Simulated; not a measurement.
**How fast states decay through YCuTe2**

Aim: the decay constants that govern tunnelling through YCuTe2.

Main program and level: unnamed code; PBE DFT, plane waves, PAW files, in the first sound run; inputs show where later runs differ.

## Step 1: The structure

The structure is trigonal, space group P3m1 (No. 156). The conventional cell has a = 4.358 Å, b = 4.358 Å, c = 6.901 Å, α = 90.00°, β = 90.00°, γ = 120.00°. Nearest to Y lie 6 Te at 3.03 to 3.15 Å. Nearest to Cu lie 4 Te at 2.61 to 2.62 Å. Nearest to Te lie 1 Cu at 2.62 Å and 3 Y at 3.03 Å. Te has 3 Cu at 2.61 Å and 3 Y at 3.15 Å nearest. Farther neighbours and most contacts between anions are not listed.

## Step 2: Band edges

The energy window and the wavevectors of the next steps follow from the band edges, so these are searched first, off the mesh as well.

Contents of input.yaml:

```yaml
crystal:
  lattice:
    - [4.3582038141, 0.0, 0.0]
    - [-2.1791019071, 3.7743152179, 0.0]
    - [0.0, 0.0, 6.9005690017]
  atoms:
    - { symbol: "Y", position: [0.0, 0.0, 0.990561] }
    - { symbol: Cu, position: [0.3333333333, 0.6666666667, 0.365326] }
    - { symbol: Te, position: [0.3333333333, 0.6666666667, 0.745139] }
    - { symbol: Te, position: [0.6666666667, 0.3333333333, 0.264974] }
kpoints:
  mp_grid: { grid: [6, 6, 4] }
  band_path: { path: [VBM, CBM], npoints: 30 }
scf:
  occupations: { method: fixed }
hamiltonian:
  xc: pbe
output:
  eigenvalues: true
```

Command:

```sh
dft run input.yaml --threads 2 --pin off --max-ram 4096MiB --backend cpu --events-out ev --progress --plain --runs-dir out
```

Numbers of over 12 decimals in the logs are rounded to 6 here.

The log of the run:

```text
Engine: dft, aarch64-unknown-linux-gnu
Pseudopotentials: kind: paw
Pseudopotential: Y, paw, valence charge 11, recommended cutoff 420 eV (normal), Y.paw
Pseudopotential: Cu, paw, valence charge 19, recommended cutoff 420 eV (normal), Cu.paw
Pseudopotential: Te, paw, valence charge 16, recommended cutoff 420 eV (normal), Te.paw
Functional definition: PBE
  parameter kappa = 0.804
  parameter beta = 0.066725
  exchange = pbe_x(kappa = kappa, mu = beta*pi^2/3)
  correlation = pbe_c(beta = beta)
Crystal: 4 atoms, lattice volume = 113.509 Å³
Basis set: ecut = 420 eV, 2249 PW (Γ)
Bands: 38, of which v1, the nominal top of the filled ones, is band 31 counted from 1 (30 counted from 0)
Symmetry: 6 space group operations
Space group: P3m1 (ITA 156), of the structure as read, at distance tolerance 4.8e-5 Å
k-points: 24 of 144 (time reversal used)
Non-local potential: Y, projectors of the file, l = 0: 3, l = 1: 2, l = 2: 2, l = 3: 1
Non-local potential: Cu, projectors of the file, l = 0: 3, l = 1: 2, l = 2: 3, l = 3: 1
Non-local potential: Te, projectors of the file, l = 0: 2, l = 1: 2, l = 2: 2, l = 3: 2
PAW form: soft (Blöchl's): semilocal exchange-correlation on the pseudo side does not see the compensation charge
PAW one-centre angular grid: Y, 590 points (default); XC on 64 Gauss nodes
PAW one-centre angular grid: Cu, 590 points (default); XC on 64 Gauss nodes
PAW one-centre angular grid: Te, 590 points (default); XC on 64 Gauss nodes
Initial density: superposition of atomic densities (neutral atoms: chi_scale 0, normalization atom), corrected by the library's trained network
Initial wavefunctions: pseudopotential atomic-orbital guess
Functional: x = pbe(κ = 0.804, μ = 0.219515), c = pbe(β = 0.066725)
SCF iter   1: F=—  HF=-24437.340097 eV  |F-HF|=—  |Δ(HF+E_count)|=         —  Δρ=9.45e-4  dr2=8.12e-4  ethr=1.77e-3  ⟨swp⟩=5.0  Hψ=3069  notcnv=0  defer=105
preconditioner: auto → Resta (q_TF=auto, 2.467 Å⁻¹)  ε∞=7.4  [insulator: Δε(μ)=0.581 eV  Ē_g=7.025 eV  n_scr=22 (ndim 8)  ℏωp=17.8 eV  f_vac=0.059  ε∞_Penn≈7.4]
SCF iter   2: F=—  HF=-24437.340608 eV  |F-HF|=—  |Δ(HF+E_count)|=   5.11e-4  Δρ=5.64e-4  dr2=2.58e-4  ethr=1.31e-6  ⟨swp⟩=3.0  Hψ=2027  notcnv=0  defer=117
SCF iter   3: F=—  HF=-24437.340852 eV  |F-HF|=—  |Δ(HF+E_count)|=   2.44e-4  Δρ=1.77e-4  dr2=3.44e-5  ethr=4.16e-7  ⟨swp⟩=2.0  Hψ=1283  notcnv=0  defer=117
SCF iter   4: F=—  HF=-24437.340875 eV  |F-HF|=—  |Δ(HF+E_count)|=   2.22e-5  Δρ=2.28e-4  dr2=4.02e-5  ethr=5.55e-8  ⟨swp⟩=2.0  Hψ=1617  notcnv=0  defer=83
SCF iter   5: F=—  HF=-24437.340867 eV  |F-HF|=—  |Δ(HF+E_count)|=   7.86e-6  Δρ=8.97e-5  dr2=6.38e-6  ethr=5.55e-8  ⟨swp⟩=2.0  Hψ=1617  notcnv=0  defer=83
SCF iter   6: F=—  HF=-24437.340867 eV  |F-HF|=—  |Δ(HF+E_count)|=   4.27e-7  Δρ=1.58e-5  dr2=4.00e-7  ethr=1.03e-8  ⟨swp⟩=2.0  Hψ=1107  notcnv=0  defer=84
SCF iter   7: F=-24437.340867 eV  HF=-24437.340867 eV  |F-HF|=8.21e-9  |Δ(HF+E_count)|=   2.39e-7  Δρ=8.52e-6  dr2=8.09e-8  ethr=1.61e-10  ⟨swp⟩=9.9  Hψ=3292  notcnv=0
SCF 1 converged in 7 iterations: F = -24437.340867 eV  dr2 = 8.09e-8
  greatest PAW one-centre occupation: 1.000 electrons in one spin orbital (limit 2), on the Cu atom at site 1 (counted from 0), in its partial waves of l = 0
NSCF: frozen V_eff on 34 k-points
NSCF: frozen V_eff on 34 k-points
[...]
SCF converged after 7 iterations
Free energy (F): -24437.340867 eV
Harris-Foulkes:  -24437.340867 eV  (|F-HF|=8.21e-9)
Internal energy: -24437.340867 eV  (E = F + TS)
E sigma→0 (E₀):  -24437.340867 eV
Fermi energy:    9.524216 eV
--- Per-component energies (eV) ---
  E_band       = -1113.871209
  E_kinetic    = 966.724512
  E_local      = -9360.432695  (includes V_loc(G=0)·N_el)
  E_nonlocal   = -171.828379
  E_hartree    = 4627.690812
  E_xc         = -511.115805
  E_vxc        = -522.561710  (∫ρ·V_xc dr)
  E_paw        = -13821.836230  (= ΣΔE_a)
  E_vpaw       = -1281.176599  (= ΣTr[D̂ρ^β])
  E_aug_tail   = -0.000061  (compensation charges beyond the density's cutoff)
  E_ewald      = -6166.543021
  E_smearing   = -0.000000  (= −TS)
  E_closure    = 0.000000  (closes the sum)
  Σ components = -24437.340867   (vs F -24437.340867, Δ=0.00e0)
--- Band table (eV; the first three rows and the last of 24) ---
  k-point 0: bands = [... 27 lower, 7.8039, 9.5035, 9.5035, 9.5242, 10.7807, 11.0246, 11.0246, 11.0342, ... 3 higher]
  k-point 1: bands = [... 27 lower, 7.9220, 8.6381, 9.2487, 9.2487, 10.7344, 10.9964, 10.9964, 11.8185, ... 3 higher]
  k-point 2: bands = [... 27 lower, 8.0822, 8.0822, 8.9741, 8.9741, 10.7113, 10.9688, 10.9688, 12.3394, ... 3 higher]
  k-point 23: bands = [... 27 lower, 7.1946, 7.5051, 7.9043, 8.0643, 11.0945, 11.6123, 11.8309, 13.0450, ... 3 higher]
```

The job ended after 57 s (2 threads of Arm Neoverse N1, shared host; peak memory 0.38 GiB; 100 s of CPU time).

Reading the cycles: dr2 is the Hartree energy of the density residual (eV), the measure of convergence; HF is the Harris–Foulkes estimate of the energy, which meets the free energy F at convergence.

Numbers from this step:

```
free energy         : -24437.3409 eV
Fermi energy        : 9.524 eV
gap on the k-mesh   : 0.5751 eV
gap on path         : 0.5751 eV, by band count; negative where bands overlap
direct gap on path  : 1.256 eV
edge places on path : 0, 0.9487 1/A along the path
```

Electronic bands along the path, in eV, zero at the Fermi level (highest filled level under fixed occupations); v1 is the highest filled band, c1 the lowest empty one:

```
  point     v4     v3     v2     v1    c1    c2    c3    c4
    VBM  -1.72  -0.02  -0.02   0.00  1.26  1.50  1.50  1.51
halfway  -1.84  -1.49  -1.33  -1.14  0.98  1.93  2.32  3.22
    CBM  -2.21  -2.20  -1.02  -0.81  0.58  2.24  2.75  2.90
```

The searched edges give 0.575 eV, as on the mesh.

## Step 3: Decaying states in the gap

This step: PBE DFT, plane waves, PAW files; complex bands by layer matching along the plane's normal.

The same crystal is laid in a cell whose first two vectors span the (001) plane (indices of the standard conventional cell, whose axes can be ordered otherwise than in the bulk input). At fixed energy and wavevector in the plane the solver finds all kz, real and complex. A few wavevectors are listed, (0, 0), (-0.5, -0.5) and (0.5, 0) in units of the plane's reciprocal vectors; the slowest state needn't be among them.

Contents of input.yaml:

```yaml
crystal:
  lattice:
    - [4.3582038141, 0.0, 0.0]
    - [2.1791019071, 3.7743152179, 0.0]
    - [0.0, 0.0, 6.9005690017]
  atoms:
    - { symbol: "Y", position: [0.0, 0.0, 0.990561] }
    - { symbol: Cu, position: [0.3333333333, 0.3333333333, 0.365326] }
    - { symbol: Te, position: [0.3333333333, 0.3333333333, 0.745139] }
    - { symbol: Te, position: [0.6666666667, 0.6666666667, 0.264974] }
kpoints:
  mp_grid: { grid: [6, 6, 4] }
scf:
  occupations: { method: fixed }
hamiltonian:
  xc: pbe
output:
  eigenvalues: true
  transmission:
    leads: [[0, 0]]
    kpoints: [[0.0, 0.0], [-0.5, -0.5], [0.5, 0.0]]
    e_range: [-1.0, 1.58]
    de: 0.06
```

The log of the run:

```text
[...]
Crystal: 4 atoms, lattice volume = 113.509 Å³
Basis set: ecut = 420 eV, 2249 PW (Γ)
Bands: 38, of which v1, the nominal top of the filled ones, is band 31 counted from 1 (30 counted from 0)
Symmetry: 6 space group operations
[...]
k-points: 24 of 144 (time reversal used)
[...]
SCF iter   1: F=—  HF=-24437.340106 eV  |F-HF|=—  |Δ(HF+E_count)|=         —  Δρ=9.45e-4  dr2=8.11e-4  ethr=1.77e-3  ⟨swp⟩=5.0  Hψ=3066  notcnv=0  defer=106
[...]
SCF iter   7: F=-24437.340867 eV  HF=-24437.340867 eV  |F-HF|=2.50e-9  |Δ(HF+E_count)|=   2.13e-7  Δρ=9.20e-6  dr2=8.57e-8  ethr=1.61e-10  ⟨swp⟩=9.7  Hψ=3183  notcnv=0
SCF 1 converged in 7 iterations: F = -24437.340867 eV  dr2 = 8.57e-8
[...]
transmission: 10 of 30 steps passed
transmission: 20 of 30 steps passed
transmission: 30 of 30 steps passed
SCF converged after 7 iterations
Free energy (F): -24437.340867 eV
[...]
Internal energy: -24437.340867 eV  (E = F + TS)
E sigma→0 (E₀):  -24437.340867 eV
Fermi energy:    9.524221 eV
[...]
--- Band table (eV; the first three rows and the last of 24) ---
  k-point 0: bands = [... 27 lower, 7.8039, 9.5035, 9.5035, 9.5242, 10.7807, 11.0246, 11.0246, 11.0342, ... 3 higher]
  k-point 1: bands = [... 27 lower, 7.9220, 8.6381, 9.2487, 9.2487, 10.7343, 10.9964, 10.9964, 11.8185, ... 3 higher]
  k-point 2: bands = [... 27 lower, 8.0822, 8.0822, 8.9741, 8.9741, 10.7113, 10.9688, 10.9688, 12.3394, ... 3 higher]
  k-point 23: bands = [... 27 lower, 7.1946, 7.5051, 7.9043, 8.0643, 11.0945, 11.6122, 11.8309, 13.0450, ... 3 higher]
--- Transmission ---
  basis      : 151 plane waves across, 10 finite elements along
  points     : 3, as listed
  energies   : 44 from -1.000000 to 1.580000 eV about the Fermi level, 0.060000 eV apart; the leads are filled to 0.287565 eV, and channels, transmission and decay are at 0.260000 eV
  crystal 0  : Te2Cu1Y1, at the sites [0, 0], period 6.9006 Å: whole cells are its period
    offset         : up to 0.0000 Å between an atom of the period and one for which it stands
    channels       : 0.000000e0 a spin
    conductance    : none, the energies end too early or step too widely for 300 K: set another output.transmission.e_range or a lower de, or, where they end at an eighth of basis.ecutwfc, a higher one
    slowest decay  : 0.0838 /Å at (0.0000, 0.0000)
```

It took 70 s on 2 threads; peak memory 0.47 GiB; 74 s of CPU time.

Numbers from this step:

| Property | Result |
| --- | --- |
| level to which the leads are filled | 0.2876 eV from the Fermi level |
| decay constant at the filling level, zone centre | 0.08384 Å⁻¹ |
| decay constant at the filling level, slowest listed point | 0.0838 Å⁻¹ |

K parallel (0, 0); values up to 1.5 1/Å, a degenerate pair printed once or twice; energies at which all values exceed this have no row. The Im kz of the slowest decaying states by energy, zero at the highest filled level on the SCF mesh:

```
energy (eV)  decay 1 (Å⁻¹)  decay 2 (Å⁻¹)  decay 3 (Å⁻¹)  decay 4 (Å⁻¹)
      -1.00          0.184          0.835          0.867           1.18
      -0.88          0.174          0.834          0.857           1.40
      -0.82          0.164          0.833          0.853              -
      -0.70          0.132          0.831          0.843           1.18
      -0.58          0.063          0.828          0.834           1.08
      -0.46          0.824          0.825           1.02              -
      -0.40          0.821          0.822          0.993              -
      -0.28          0.813          0.817          0.948              -
      -0.16          0.805          0.811          0.909              -
      -0.10          0.802          0.807          0.890              -
       0.02         0.0255         0.0802          0.796          0.800
       0.14         0.0644          0.153          0.790          0.792
       0.26         0.0838          0.193          0.779          0.789
       0.32         0.0908          0.209          0.772          0.773
       0.44          0.101          0.233          0.740          0.756
       0.56          0.108          0.252          0.706          0.733
       0.68          0.112          0.265          0.670          0.699
       0.74          0.113          0.271          0.652          0.676
       0.86          0.113          0.280          0.611          0.612
       0.98          0.111          0.286          0.516          0.566
       1.04          0.109          0.288          0.451          0.540
       1.16          0.109          0.219          0.291          0.480
       1.28         0.0544          0.249          0.291          0.396
       1.40         0.0541          0.238          0.289          0.347
       1.46         0.0383          0.286          0.367          0.854
       1.58          0.282          0.385          0.835              -
```

K parallel (0, 0). Table of Re kz of states that move upwards by energy, zero at the highest filled level on the SCF mesh:

```
energy (eV)  channel 1 (Å⁻¹)  channel 2 (Å⁻¹)  channel 3 (Å⁻¹)
      -1.00           -0.252                -                -
      -0.94           -0.239                -                -
      -0.82           -0.214                -                -
      -0.76           -0.202                -                -
      -0.64           -0.179                -                -
      -0.58           -0.167                -                -
      -0.46           -0.338           -0.338           -0.143
      -0.40           -0.299           -0.299           -0.131
      -0.28           -0.230           -0.230           -0.105
      -0.22           -0.196           -0.196          -0.0915
      -0.10           -0.117           -0.117          -0.0593
      -0.04          -0.0565          -0.0565          -0.0367
       0.02                -                -                -
       0.08                -                -                -
       0.14                -                -                -
       0.26                -                -                -
       0.32                -                -                -
       0.44                -                -                -
       0.50                -                -                -
       0.62                -                -                -
       0.68                -                -                -
       0.80                -                -                -
       0.86                -                -                -
       0.98                -                -                -
       1.04                -                -                -
       1.16                -                -                -
       1.22           -0.174                -                -
       1.34                -                -                -
       1.40                -                -                -
       1.52           0.0180                -                -
       1.58           0.0489                -                -
```

K parallel (-0.5, -0.5); values up to 1.5 1/Å, a degenerate pair printed once or twice; energies at which all values exceed this have no row. The Im kz of the slowest decaying states by energy, zero at the highest filled level on the SCF mesh:

```
energy (eV)  decay 1 (Å⁻¹)  decay 2 (Å⁻¹)  decay 3 (Å⁻¹)  decay 4 (Å⁻¹)
      -1.00         0.0682          0.419          0.990           1.05
      -0.88          0.174          0.423          0.854           1.09
      -0.76         0.0534          0.229          0.424          0.788
      -0.64         0.0943          0.267          0.425          0.738
      -0.46          0.127          0.309          0.422          0.677
      -0.34          0.142          0.330          0.419          0.641
      -0.22          0.152          0.347          0.414          0.607
      -0.10          0.158          0.361          0.409          0.574
       0.02          0.161          0.372          0.401          0.541
       0.14          0.161          0.381          0.392          0.507
       0.32          0.149          0.376          0.391          0.450
       0.44          0.127          0.362          0.396          0.405
       0.56         0.0522          0.345          0.347          0.399
       0.68          0.224          0.329          0.401           1.03
       0.80          0.223          0.310          0.402           1.02
       0.92          0.270          0.290          0.401           1.01
       1.04          0.272          0.296          0.399           1.00
       1.22          0.250          0.315          0.394          0.983
       1.34          0.237          0.321          0.390          0.968
       1.46          0.225          0.322          0.384          0.953
       1.58          0.212          0.321          0.377          0.937
```

K parallel (0.5, 0); values up to 1.5 1/Å, a degenerate pair printed once or twice; energies at which all values exceed this have no row. Table of Im kz of the slowest decaying states by energy, zero at the highest filled level on the SCF mesh:

```
energy (eV)  decay 1 (Å⁻¹)  decay 2 (Å⁻¹)  decay 3 (Å⁻¹)  decay 4 (Å⁻¹)
      -1.00         0.0682          0.419          0.990           1.05
      -0.88          0.174          0.423          0.854           1.09
      -0.82          0.204          0.424          0.818           1.10
      -0.70         0.0774          0.250          0.425          0.761
      -0.58          0.108          0.283          0.424          0.716
      -0.46          0.127          0.309          0.422          0.677
      -0.40          0.135          0.320          0.421          0.659
      -0.28          0.147          0.339          0.417          0.624
      -0.16          0.155          0.354          0.412          0.591
      -0.10          0.158          0.361          0.409          0.574
       0.02          0.161          0.372          0.401          0.541
       0.14          0.161          0.381          0.392          0.507
       0.26          0.155          0.382          0.389          0.470
       0.32          0.149          0.376          0.391          0.450
       0.44          0.127          0.362          0.396          0.405
       0.56         0.0522          0.345          0.347          0.399
       0.68          0.224          0.329          0.401           1.03
       0.74          0.171          0.319          0.402           1.03
       0.86          0.251          0.300          0.402           1.02
       0.98          0.281          0.285          0.400           1.01
       1.04          0.272          0.296          0.399           1.00
       1.16          0.257          0.310          0.396          0.989
       1.28          0.243          0.318          0.392          0.976
       1.40          0.231          0.322          0.387          0.961
       1.46          0.225          0.322          0.384          0.953
       1.58          0.212          0.321          0.377          0.937
```

At the listed wavevectors the last open channel is at -0.04 eV and the next at +0.62 eV on the grid. At +0.26 eV, the grid energy nearest the filling level (the middle of the gap on the SCF mesh), the slowest state at the listed wavevectors decays with κ = 0.0838 Å⁻¹, its amplitude falling by e over 12 Å. Through 1 nm of this crystal that state's transmission falls by exp(−2 × 0.0838 Å⁻¹ × 10 Å) = 0.19.

(Continued in part 2 of 3.)

[Logs are printed without paths, hosts, clocks, repeated set-up lines and the standing remarks that a program may print on its own settings, such as how far it seeks lower states.]

[Hosts, paths, dates, database ids (printed as entryN), source tags and the programs' standing remarks are cut or masked in the printed files.]
